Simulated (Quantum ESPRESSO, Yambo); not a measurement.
# Excitons of GaN (F-43m): kernels and approximations, part 3 of 4

How far does the k mesh set the exciton binding of GaN (F-43m)?

Quantum ESPRESSO 7.5 and Yambo 5.3.0; PBE and many-body steps on it, plane waves. Known limits of the many-body steps: not at the basis limit; no spin-orbit coupling; coarse k mesh; bindings not settled in the k mesh.

So far. Step 8 (Triplet (no exchange term)): The lowest triplet lies at 2.153 eV; without spin-orbit coupling triplets are dark, so no spectrum is read. Step 9 (Empty states on the mesh, 6×6×6 mesh, 21 bands): On this mesh the gap is 1.753 eV.

### Step 11. k mesh (6×6×6)

This step: Bethe-Salpeter equation on PBE with a scissors shift, plane waves, norm-conserving pseudopotentials.

Input file bse6.in:

```
optics
bss
bse
em1s
dipoles
rim_cut
RandQpts= 1000000
RandGvec= 1 RL
Chimod= "HARTREE"
BSKmod= "SEX"
BSEmod= "resonant"
BSSmod= "d"
BSENGexx= 20 Ry
BSENGBlk= 4 Ry
% BSEQptR
 1 | 1 |
%
% BSEBands
 11 | 14 |
%
% BEnRange
 0 | 5 | eV
%
% BDmRange
 0.1 | 0.1 | eV
%
BEnSteps= 101
% BLongDir
 1 | 0 | 0 |
%
% BndsRnXs
 5 | 21 |
%
NGsBlkXs= 4 Ry
% LongDrXs
 1 | 1 | 1 |
%
% KfnQP_E
 0.778 | 1.0 | 1.0 |
%
WRbsWF
FFTGvecs= 47 Ry
```

Started as:

```sh
> OMP_NUM_THREADS=1 mpirun -n 8 yambo -F bse6.in -J bse6 -C bse6 > bse6.log
```

The log of the run:

```text
 Yambo, version 5.3.0

 [02] CORE Variables Setup
 =========================

  [... cell, symmetries and grids as in the set-up ...]

  [02.05] Energies & Occupations
  ==============================

  [X] === General ===
  [X] Electronic Temperature                        :  0.000000  0.000000 [eV K]
  [X] Bosonic    Temperature                        :  0.000000  0.000000 [eV K]
  [X] Finite Temperature mode                       : no
  [X] El. density                                   :  0.11360E+25 [cm-3]
  [X] Fermi Level                                   :  11.62933 [eV]

  [X] === Gaps and Widths ===
  [X] Conduction Band Min                           :  1.752814 [eV]
  [X] Valence Band Max                              :  0.000000 [eV]
  [X] Filled Bands                                  :  13
  [X] Empty Bands                                   :  14  21
  [X] Direct Gap                                    :  1.752814 [eV]
  [X] Direct Gap localized at k                     :  1
  [X] Indirect Gap                                  :  1.752814 [eV]
  [X] Indirect Gap between kpts                     :  1  1
  [X] Last valence band width                       :  3.416006 [eV]
  [X] 1st conduction band width                     :  4.787586 [eV]

 [03] Transferred momenta grid and indexing
 ==========================================

 [BZ sampling] Q-grid is User defined and/or read from the database

 IBZ Q-points                                      :  16
 BZ  Q-points                                      :  216

 K/Q-points units:
 rlu = crystal or reduced units; cc = cartesian coordinates; iku = interal k-units

 Q [ 1]         [rlu]:  0.000000  0.000000  0.000000
 Q [ 2]         [rlu]:  0.28534E-17  0.28534E-17  0.16667
[...]

 [11] Game Over & Game summary
```

On 8 MPI ranks of Arm Neoverse V2, shared host.

This step gave:

- transitions in the window: 648
- direct gap of the transition levels: 2.531 eV
- lowest state: 2.211 eV
- first strong exciton (over a fiftieth of the strongest listed): 2.211 eV
- binding of the lowest state below the direct gap: 0.3199 eV
- Coulomb term of one mesh cell: 0.3748 eV

The binding is 0.85 times the screened Coulomb term of one mesh cell (0.37 eV), so it is not shown settled.

The lowest state lies at 2.211 eV, 0.320 eV under the direct gap.

The ε₂ has structure finer than the step of the table below, so its rows give means over 0.2 eV, whole bins alone (the curve runs from 0 to 5 eV). Peaks (eV: height): BSE 2.20: 10.1, 4.00: 14.5; no electron-hole interaction 2.55: 7.97, 4.40: 10.5.

Field along x; broadening 0.1 eV; transition window only. Limits: finite bands, cutoff and mesh; no spin-orbit coupling; exciton not shown settled in the k mesh. ε₂ against photon energy; means over each step:

```csv
photon energy (eV),BSE,no electron-hole interaction
0.2,0.0540,0.0371
0.4,0.0623,0.0416
0.6,0.0732,0.0473
0.8,0.0883,0.0547
1.0,0.110,0.0646
1.2,0.145,0.0785
1.4,0.205,0.0993
1.6,0.328,0.133
1.8,0.663,0.197
2.0,2.24,0.339
2.2,7.87,0.802
2.4,2.73,3.63
2.6,0.795,5.48
2.8,0.451,1.20
3.0,0.374,0.473
3.2,0.404,0.308
3.4,0.556,0.272
3.6,1.03,0.301
3.8,3.38,0.416
4.0,11.4,0.770
4.2,3.87,2.52
4.4,1.26,8.20
4.6,0.897,2.72
4.8,1.20,0.918
```

### Step 12. Triplet (no exchange term)

bse7.in, as its differences from bse6.in of step 11:

```diff
@@ -12,3 +12,3 @@
 BSSmod= "d"
-BSENGexx= 20 Ry
+BSENGexx= 1 RL
 BSENGBlk= 4 Ry
```

Started as:

```sh
> OMP_NUM_THREADS=1 mpirun -n 8 yambo -F bse7.in -J bse7,bse6_W -C bse7 > bse7.log
```

The log of the run:

```text
 Yambo, version 5.3.0

 [02] CORE Variables Setup
 =========================

  [... cell, symmetries and grids as in the set-up ...]

  [02.05] Energies & Occupations
  ==============================

  [X] === General ===
  [X] Electronic Temperature                        :  0.000000  0.000000 [eV K]
  [X] Bosonic    Temperature                        :  0.000000  0.000000 [eV K]
  [X] Finite Temperature mode                       : no
  [X] El. density                                   :  0.11360E+25 [cm-3]
[...]

 [11] Game Over & Game summary
[key lines of the parts left out:]
```

The lowest triplet lies at 2.191 eV; without spin-orbit coupling triplets are dark, so no spectrum is read.

### Step 13. Empty states on the mesh, 8×8×8 mesh, 21 bands

This step: Quantum ESPRESSO 7.5; DFT, PBE, plane waves, norm-conserving pseudopotentials.

Input file pw.in:

```
&control
  calculation = 'nscf'
  prefix = 'x'
  outdir = 'o'
  pseudo_dir = 'pseudo'
/
&system
  ibrav = 0
  nat = 2
  ntyp = 2
  ecutwfc = 104.0
  nbnd = 21
  force_symmorphic = .true.
/
&electrons
  conv_thr = 1e-9
  electron_maxstep = 80
  diago_full_acc = .true.
  diago_thr_init = 5e-6
/
ATOMIC_SPECIES
  Ga 69.723 Ga.upf
  N 14.007 N.upf
CELL_PARAMETERS angstrom
  0.0000000000 2.2535006075 2.2535006075
  2.2535006075 0.0000000000 2.2535006075
  2.2535006075 2.2535006075 0.0000000000
ATOMIC_POSITIONS crystal
  Ga 0.0000000000 0.0000000000 0.0000000000
  N 0.7500000000 0.7500000000 0.7500000000
K_POINTS automatic
  8 8 8 0 0 0
```

Started as:

```sh
> OMP_NUM_THREADS=1 mpirun -n 8 pw.x -nk 4 -in pw.in > pw.out
```

The log of the run:

```text
[banner, memory and clock lines left out]
Program PWSCF v.7.5 starts

     Atomic positions and unit cell read from directory:
     o/x.save/

     Message from routine setup:
     using ibrav=0 with symmetry is DISCOURAGED, use correct ibrav instead

     bravais-lattice index     =            0
     lattice parameter (alat)  =       6.0224  a.u.
     unit-cell volume          =     154.4542 (a.u.)^3
     number of atoms/cell      =            2
     number of atomic types    =            2
     number of electrons       =        26.00
[...]
-130.4589 -81.1980 -81.1977 -81.1977  -4.1100  -1.8657  -1.8657  -1.8192
    -1.5776  -1.5776  10.1105  11.4684  11.4684  14.5249  21.2757  22.2265
    22.2265  28.8497  28.8497  28.9137  31.2144

          k = 0.1768 0.1768-0.1768 (  2764 PWs)   bands (ev):

  -130.4589 -81.1984 -81.1979 -81.1979  -3.7464  -1.8262  -1.8262  -1.5707
    -1.5707  -1.5071   7.7858  11.1118  11.1118  15.7170  20.4400  22.4403
    22.4403  27.6520  28.4742  28.4742  34.2564

          k = 0.2652 0.2652-0.2652 (  2776 PWs)   bands (ev):

     [... further k-points ...]

     highest occupied, lowest unoccupied level (ev):    11.6293   13.3821

     XML data file, pseudopotentials, collected wavefunctions
```

It took 1.8 s on 8 MPI ranks; peak memory 0.05 GiB; 13 s of CPU time.

Numbers from this step:

| Quantity | Value |
| --- | --- |
| gap | 1.753 eV |
| k of the valence top | 0, 0, 0 |
| k of the conduction bottom | 0, 0, 0 |
| least direct gap | 1.753 eV |
| k points computed | 29 |
| lowest point of the top converged band, above the valence top | 18.82 eV |

On this mesh the gap is 1.753 eV.

### Step 14. Conversion and set-up

This step: Yambo 5.3.0; conversion and set-up on PBE, plane waves, norm-conserving pseudopotentials.

Started as:

```sh
> (cd o/x.save; p2y > p2y.log; mv SAVE ../..); yambo > setup.log
```

The log of the run:

```text
 Yambo, version 5.3.0

 [02] CORE Variables Setup
 =========================

  [02.01] Unit cells
  ==================

  Cell kind             :  FCC
  Atoms in the cell     :  Ga  N
  number of Ga atoms    :  1
  number of N  atoms    :  1

  List of atomic masses
  Mass of Ga    :  69.72300
  Mass of N     :  14.00700

  List of atomic coordinates    : [cc]
  Ga1       :  0.000000  0.000000  0.000000  order 1
  N1       :  6.387748  6.387748  6.387748  order 2

  Alat factors          :  4.258499  4.258499  4.258499 [a.u.]
  Direct lattice volume :  154.4542 [a.u.]
[...]
Q [ 1]         [rlu]:  0.000000  0.000000  0.000000
 Q [ 2]         [rlu]:  0.53785E-17  0.53785E-17  0.12500
 Q [ 3]         [rlu]:  0.10757E-16  0.10757E-16  0.25000
[...]
Q [ 8]         [rlu]: -0.16998E-16  0.12500      0.37500
 Q [ 9]         [rlu]: -0.15630E-16  0.12500      0.50000
 Q [10]         [rlu]: -0.59137E-16  0.12500     -0.37500
     [... 17 further rows ...]
 Q [28]         [rlu]:  0.125000 -0.500000 -0.375000
 Q [29]         [rlu]:  0.250000 -0.500000 -0.250000

  [03.01] X indexes
  =================

   [03.01.01] Sigma indexes
   ========================

 [06] Game Over & Game summary
```

### Step 15. k mesh (8×8×8)

This step: Bethe-Salpeter equation on PBE with a scissors shift, plane waves, norm-conserving pseudopotentials.

bse9.in, as its differences from bse7.in of step 12:

```diff
@@ -12,3 +12,3 @@
 BSSmod= "d"
-BSENGexx= 1 RL
+BSENGexx= 20 Ry
 BSENGBlk= 4 Ry
```

Started as:

```sh
> OMP_NUM_THREADS=1 mpirun -n 8 yambo -F bse9.in -J bse9 -C bse9 > bse9.log
```

The log of the run:

```text
 Yambo, version 5.3.0

 [02] CORE Variables Setup
 =========================

  [... cell, symmetries and grids as in the set-up ...]

  [02.05] Energies & Occupations
  ==============================

  [X] === General ===
  [X] Electronic Temperature                        :  0.000000  0.000000 [eV K]
  [X] Bosonic    Temperature                        :  0.000000  0.000000 [eV K]
  [X] Finite Temperature mode                       : no
  [X] El. density                                   :  0.11360E+25 [cm-3]
[...]
==========================================================

   [BSE] Exchange components :  283
   [BSE] Correlation components :   27  229

    [08.01.05.01] Screened interaction header I/O
    =============================================

    [08.01.05.02] Main kernel loop
    ==============================

    [08.01.05.03] Wave-Function Phases
    ==================================

    [BSE] WF phases found       :  50.30532 [o/o]

   [08.01.06] BSE solver(s) @q1
   ============================

   [SLK-Digonalization]  Pools        :  2
   [SLK-Digonalization]  BLACS grid   :  2  2

   [08.01.07] Diago Solver @q1
   ===========================

 [11] Game Over & Game summary
```

Hardware: 8 MPI ranks.

Numbers from this step:

| Property | Result |
| --- | --- |
| transitions in the window | 1536 |
| direct gap of the transition levels | 2.531 eV |
| lowest state | 2.264 eV |
| first strong exciton (over a fiftieth of the strongest listed) | 2.264 eV |
| binding of the lowest state below the direct gap | 0.2672 eV |
| Coulomb term of one mesh cell | 0.3079 eV |

The binding is 0.87 times the screened Coulomb term of one mesh cell (0.31 eV), so it is not shown settled.

The lowest state lies at 2.264 eV, 0.267 eV under the direct gap.

### Step 16. Triplet (no exchange term)

bse10.in, as its differences from bse9.in of step 15:

```diff
@@ -12,3 +12,3 @@
 BSSmod= "d"
-BSENGexx= 20 Ry
+BSENGexx= 1 RL
 BSENGBlk= 4 Ry
```

Started as:

```sh
> OMP_NUM_THREADS=1 mpirun -n 8 yambo -F bse10.in -J bse10,bse9_W -C bse10 > bse10.log
```

The log of the run:

```text
 Yambo, version 5.3.0

 [02] CORE Variables Setup
 =========================

  [... cell, symmetries and grids as in the set-up ...]

  [02.05] Energies & Occupations
  ==============================

  [X] === General ===
  [X] Electronic Temperature                        :  0.000000  0.000000 [eV K]
  [X] Bosonic    Temperature                        :  0.000000  0.000000 [eV K]
  [X] Finite Temperature mode                       : no
  [X] El. density                                   :  0.11360E+25 [cm-3]
[...]
=========================================

  [WARNING] [r,Vnl^pseudo] included in position and velocity dipoles.

  [WARNING] In case H contains other non local terms, these are neglected

 [07] Static Dielectric Matrix
 =============================

    [08.01.05.02] Main kernel loop
    ==============================

    [08.01.05.03] Wave-Function Phases
    ==================================

    [BSE] WF phases found       :  50.30532 [o/o]

   [08.01.06] BSE solver(s) @q1
   ============================

   [SLK-Digonalization]  Pools        :  2
   [SLK-Digonalization]  BLACS grid   :  2  2

   [08.01.07] Diago Solver @q1
   ===========================

 [11] Game Over & Game summary
```

Hardware: 8 MPI ranks.

The lowest triplet lies at 2.254 eV; without spin-orbit coupling triplets are dark, so no spectrum is read.

### Step 17. Empty states on the mesh, 10×10×10 mesh, 21 bands

This step: Quantum ESPRESSO 7.5; DFT, PBE, plane waves, norm-conserving pseudopotentials.

Changes to pw.in since step 13:

```diff
@@ -31,2 +31,2 @@
 K_POINTS automatic
-  8 8 8 0 0 0
+  10 10 10 0 0 0
```

Started as:

```sh
> OMP_NUM_THREADS=1 mpirun -n 8 pw.x -nk 4 -in pw.in > pw.out
```

The log of the run:

```text
[banner, memory and clock lines left out]
Program PWSCF v.7.5 starts

     Atomic positions and unit cell read from directory:
     o/x.save/

     Message from routine setup:
     using ibrav=0 with symmetry is DISCOURAGED, use correct ibrav instead

     bravais-lattice index     =            0
     lattice parameter (alat)  =       6.0224  a.u.
     unit-cell volume          =     154.4542 (a.u.)^3
     number of atoms/cell      =            2
     number of atomic types    =            2
     number of electrons       =        26.00
[...]
-130.4589 -81.1978 -81.1977 -81.1977  -4.1670  -1.8725  -1.8725  -1.8454
    -1.5772  -1.5772  10.5376  11.5234  11.5234  14.2336  21.4874  22.1535
    22.1535  29.1411  29.1411  29.1923  30.7284

          k = 0.1414 0.1414-0.1414 (  2761 PWs)   bands (ev):

  -130.4589 -81.1983 -81.1978 -81.1978  -3.8965  -1.8415  -1.8415  -1.6762
    -1.5758  -1.5758   8.7315  11.2626  11.2626  15.3135  20.6958  22.4115
    22.4115  28.0746  28.3857  28.3857  33.0460

          k = 0.2121 0.2121-0.2121 (  2785 PWs)   bands (ev):

     [... further k-points ...]

     highest occupied, lowest unoccupied level (ev):    11.6293   13.3821

     XML data file, pseudopotentials, collected wavefunctions
```

Run time: 2.2 s. Hardware: 8 MPI ranks; peak memory 0.35 GiB; 16 s of CPU time.

This step gave:

```
gap                                                           : 1.753 eV
k of the valence top                                          : 0, 0, 0
k of the conduction bottom                                    : 0, 0, 0
least direct gap                                              : 1.753 eV
k points computed                                             : 47
lowest point of the top converged band, above the valence top : 18.82 eV
```

On this mesh the gap is 1.753 eV.

### Step 18. Conversion and set-up

This step: Yambo 5.3.0; conversion and set-up on PBE, plane waves, norm-conserving pseudopotentials.

Started as:

```sh
> (cd o/x.save; p2y > p2y.log; mv SAVE ../..); yambo > setup.log
```

The log of the run:

```text
 Yambo, version 5.3.0

 [02] CORE Variables Setup
 =========================

  [02.01] Unit cells
  ==================

  Cell kind             :  FCC
  Atoms in the cell     :  Ga  N
  number of Ga atoms    :  1
  number of N  atoms    :  1

  List of atomic masses
  Mass of Ga    :  69.72300
  Mass of N     :  14.00700

  List of atomic coordinates    : [cc]
  Ga1       :  0.000000  0.000000  0.000000  order 1
  N1       :  6.387748  6.387748  6.387748  order 2

  Alat factors          :  4.258499  4.258499  4.258499 [a.u.]
  Direct lattice volume :  154.4542 [a.u.]
[...]
Q [ 1]         [rlu]:  0.000000  0.000000  0.000000
 Q [ 2]         [rlu]: -0.21427E-17 -0.21427E-17  0.10000
 Q [ 3]         [rlu]:  0.64851E-18  0.64851E-18  0.20000
[...]
Q [ 8]         [rlu]: -0.41477E-17  0.10000      0.20000
 Q [ 9]         [rlu]:  0.64851E-18  0.10000      0.30000
 Q [10]         [rlu]: -0.19561E-17  0.10000      0.40000
     [... 35 further rows ...]
 Q [46]         [rlu]:  0.200000  0.400000 -0.300000
 Q [47]         [rlu]:  0.200000 -0.500000 -0.300000

  [03.01] X indexes
  =================

   [03.01.01] Sigma indexes
   ========================

 [06] Game Over & Game summary
```

(Part 3 of 4 ends here.)

[Paths, hosts, dates, memory and timing lines, banners, echoed tables and standing remarks are left out of the program output.]

[Logs are printed without paths, hosts, clocks, repeated set-up lines and the standing remarks that a program may print on its own settings, such as how far it seeks lower states.]

[Runs of the session that timed out or met a known fault of the program may be left out.]

[Hosts, paths, dates, database ids (printed as entryN), source tags and the programs' standing remarks are cut or masked in the printed files.]
